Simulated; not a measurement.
# V_N in GaN (F-43m), charge +3, part 2 of 2

Wanted: the geometry of V_N at charge +3 in GaN (F-43m), and the states that it brings. We take a cell of 54 host atoms with 1 N taken out.

Plane-wave PAW DFT, r2SCAN; relaxation and single points of a defect supercell at fixed charge in a uniform background.

So far: Starting point; Geometry, r2SCAN.

### 3. Levels and charges at this geometry

Level of this step: plane-wave PAW DFT, r2SCAN; single point of a charged defect supercell on the structure relaxed with r2SCAN; PAW set soft_1.

This run also reports how far each state near the gap is spread.

Input file qp3.point/input.yaml:

```yaml
crystal:
  checkpoint: "../qp3.relax.run"
  host: checkpoint
total_charge: 3
basis:
  ecutwfc: 500
  xc_grid: 2
hamiltonian:
  xc: r2scan
  pseudopotentials: { kind: paw, paw: { folder: soft_1 } }
kpoints:
  mp_grid: { grid: [2, 2, 2], shift: [0.5, 0.5, 0.5] }
scf:
  occupations: { method: fixed }
  max_iter: 60
output:
  forces: true
  eigenvalues: true
  charged_corrections:
    epsilon: 6.0
    static_epsilon: 10.56
    defect_position: [0.416667, 0.416667, 0.416667]
  eigenstates: { localisation: true }
  populations: true
checkpoint:
  read: "../qp3.relax.run"
  write: "../qp3.point.run"
  compress: false
  write_wavefunctions: false
  write_every: 100000
```

Launch:

```sh
$ dft run input.yaml --threads 4 --pin off --max-ram 15073MiB --backend cpu --events-out ev --progress --plain --runs-dir out
```

Numbers of over 12 decimals in the logs are rounded to 6 here.

The log of the run:

```text
[...]
crystal.checkpoint: the structure is that of <dir>, a `relax` run, at its step 6: its result, under r2scan at a charge of 3 e; 53 atoms read, 0 with a starting moment; crystal.structure_sha256 for this input is
[...]
Crystal: 53 atoms, lattice volume = 614.353 Å³
Basis set: ecut = 500 eV, 15593 PW (Γ), exchange–correlation on 144×144×144 points (8 copies of the dense FFT grid, shifted against one another)
Bands: 292, of which v1, the nominal top of the filled ones, is band 239 counted from 1 (238 counted from 0)
Symmetry: 1 space group operations
[...]
k-points: 4 of 8 (time reversal used)
[...]
Stability of the state it starts from, as read at its close in the unpolarized treatment: not read negative (Ritz values of 1 − χ₀K, real part plus size of imaginary part, from 1.2 to 1.3, by its mixing steps under no symmetry)
[...]
SCF iter   1: F=—  HF=-112404.653937 eV  |F-HF|=—  |Δ(HF+E_count)|=         —  Δρ=1.11e-6  dr2=8.08e-9  dr2_τ=3.48e-10  ethr=5.35e-12  ⟨swp⟩=3.0  Hψ=2885  notcnv=0
[...]
SCF iter   2: F=-112404.653937 eV  HF=-112404.653937 eV  |F-HF|=1.46e-10  |Δ(HF+E_count)|=   1.14e-9  Δρ=7.10e-7  dr2=3.46e-9  dr2_τ=3.96e-11  ethr=1.69e-12  ⟨swp⟩=2.0  Hψ=2140  notcnv=0
SCF 1 converged in 2 iterations: F = -112404.653937 eV  dr2 = 3.46e-9
[...]
SCF converged after 2 iterations
Free energy (F): -112404.653937 eV
[...]
Internal energy: -112404.653937 eV  (E = F + TS)
E sigma→0 (E₀):  -112404.653937 eV
Fermi energy:    9.206359 eV
[...]
--- Forces (eV/Å), atoms counted from 1 ---
  atom   1  Ga     0.00121750     0.00111595     0.00268663
  atom   2  N     -0.00050319    -0.00003670    -0.00062778
  [... 23 atoms left out ...]
  atom  26  N      0.00146289     0.00229138     0.00122071
  atom  27  Ga     0.00009081     0.00001126    -0.00106160
  atom  28  Ga    -0.00209816    -0.00212386    -0.00048780
  [... 2 atoms left out ...]
  atom  31  N     -0.00097733     0.00263509    -0.00107802
  atom  32  Ga     0.00034681    -0.00118839    -0.00157807
  atom  33  N     -0.00190137     0.00140290    -0.00120430
  [... 5 atoms left out ...]
  atom  39  N      0.00168865    -0.00102975    -0.00178054
  [... 3 atoms left out ...]
  atom  43  N      0.00216123    -0.00184105    -0.00117003
  atom  44  Ga     0.00024797    -0.00159888    -0.00317613
  atom  45  N      0.00248898    -0.00143688    -0.00090624
  [... 8 atoms left out ...]
  max |Σ_I F_I| component: 2.10e-3 eV/Å
--- Charged-cell corrections in eV (Makov–Payne, q = +3.000 e, ε = 6.000 of the electrons, 10.560 with the ions) ---
[...]
E_corr1          = +3.669272  (monopole, q²α_M/2εL)
  F Makov-Payne    = n/a  (the rows are of the electrons' constant alone; dft place-levels tells what screens the charge)
[...]
--- Band table (eV) ---
[...]
[... further k-points left out ...]
--- Löwdin populations: 53 sites ---
  site symbol       q [e]
     0     Ga     12.1233
     1      N      5.7748
  [... 23 atoms left out ...]
    25      N      5.7627
    26     Ga     12.1079
    27     Ga     12.1086
  [... 2 atoms left out ...]
    30      N      5.7626
    31     Ga     12.1086
    32      N      5.7627
  [... 5 atoms left out ...]
    38      N      5.7626
  [... 3 atoms left out ...]
    42      N      5.7626
    43     Ga     12.1087
    44      N      5.7627
  [... 8 atoms left out ...]
  spilling = 0.001592 (of n_electrons = 478.000000)
```

Wall time 33 s (4 threads of Intel Xeon 6975P-C (Granite Rapids), shared host); peak memory 4.1 GiB; 1.9 min of CPU time.

States next to the filling edge at the first k-point, on the run's own zero (eigenstates.tsv). The participation number counts the atoms that a state is spread over, of 53; bands count from 0.

```
spin  band  energy (eV)  occupation  participation  largest share on  share
both   233        8.525        2.00           25.5               N47   0.08
both   234        8.558        2.00           23.4               N53   0.09
both   235        8.727        2.00           32.4               N18   0.05
both   236        8.727        2.00           32.4               N49   0.05
both   237        9.206        2.00           26.8               N35   0.06
both   238        9.206        2.00           26.8               N37   0.06
both   239       10.290        0.00           12.2              Ga28   0.14
both   240       12.226        0.00           47.8              Ga27   0.04
both   241       13.175        0.00           13.5              Ga27   0.23
both   242       13.598        0.00           10.7              Ga32   0.23
both   243       13.598        0.00           10.7              Ga44   0.23
```

Under r2SCAN at the first k-point of a 2×2×2 shifted mesh, the highest filled state is spread over 27 of 53 atoms, and the lowest empty one, 1.08 eV above it, is spread over 12 of 53 atoms.

Valence electrons by atom (Löwdin), nearest atoms first, with the excess over far atoms of the same element, which can also hold differences between inequivalent host sites (the log counts sites from 0):

```csv
atom,distance from the centre (Å),electrons,excess
Ga44,2.30,12.109,-0.018
Ga32,2.31,12.109,-0.018
Ga27,2.31,12.108,-0.019
Ga28,2.31,12.109,-0.018
N43,3.17,5.763,-0.016
N45,3.17,5.763,-0.016
N31,3.17,5.763,-0.016
N33,3.18,5.763,-0.016
```

From the caveats of place-levels on the r2SCAN run of this state at a 2×2×2 shifted mesh, each cut to its opening words:

- charge +3: it parts from the run that its charge is read beside by 3 carriers, of which the mean alone is read, by its potential at epsilon 6, taken for that of held ions [...]
- charge +3: its alignment with the host at atomic sites is doubtful: the mean over the far sites moves by -0.4231 eV from their farther parts to their nearer, more than [...]
- charge +3: its displacements don't fall off away from the defect: farther atoms stand 0.011 Å off the host's places

### 4. Outcome

```
charge                                                                 : +3
total moment                                                           : none, the run has no spin polarisation
energy gained in the first finished relaxation of this state as set up : 2.64 eV, from the randomly displaced start
largest displacement from the ideal sites                              : 0.36 Å
atoms nearest to the centre                                            : Ga 2.30, Ga 2.31, Ga 2.31, Ga 2.31, N 3.17, N 3.17, N 3.17, N 3.18, N 3.18, N 3.18, N 3.18, N 3.18, N 3.18, N 3.18 Å
highest filled state at the first k-point                              : spread over 27 of 53 atoms
lowest empty state at the first k-point                                : 1.08 eV above it, spread over 12 of 53 atoms
```

At charge +3 the cell relaxes by 2.64 eV from its start (a figure that depends in part on that start) in its first finished relaxation; after the last one (r2SCAN) atoms stand up to 0.36 Å from the ideal sites; at the first k-point the highest filled state is spread over 27 of 53 atoms and the lowest empty one lies 1.08 eV above it. place-levels (r2SCAN) holds charge +3 at 0 μB, and puts (+3/+2) at -0.33 eV above the valence top, with a gap of 2.17 eV. The energy fell by 2.636 eV from the randomly displaced start; against the sites as typed, Ga44 ends farthest off, by 0.36 Å, once the mean shift is taken out. Against a neutral run at the same places, place-levels reads the difference in charge as narrow (1.24 Å where it is widest against the cell, wide from 1.35 Å); the carrier so read can be that of either run. Limits: r2SCAN makes the gap too small and tends to spread out bound carriers.

[Logs are printed without paths, hosts, clocks, repeated set-up lines and the standing remarks that a program may print on its own settings, such as how far it seeks lower states.]

[Hosts, paths, dates, database ids (printed as entryN), source tags and the programs' standing remarks are cut or masked in the printed files.]

[A defect's name tells the site on which it was built; relaxed atoms can leave that site.]

[For some hosts the program warned that the k-mesh of the response run may be too coarse for force constants and the static dielectric constant; such warnings are not shown here.]
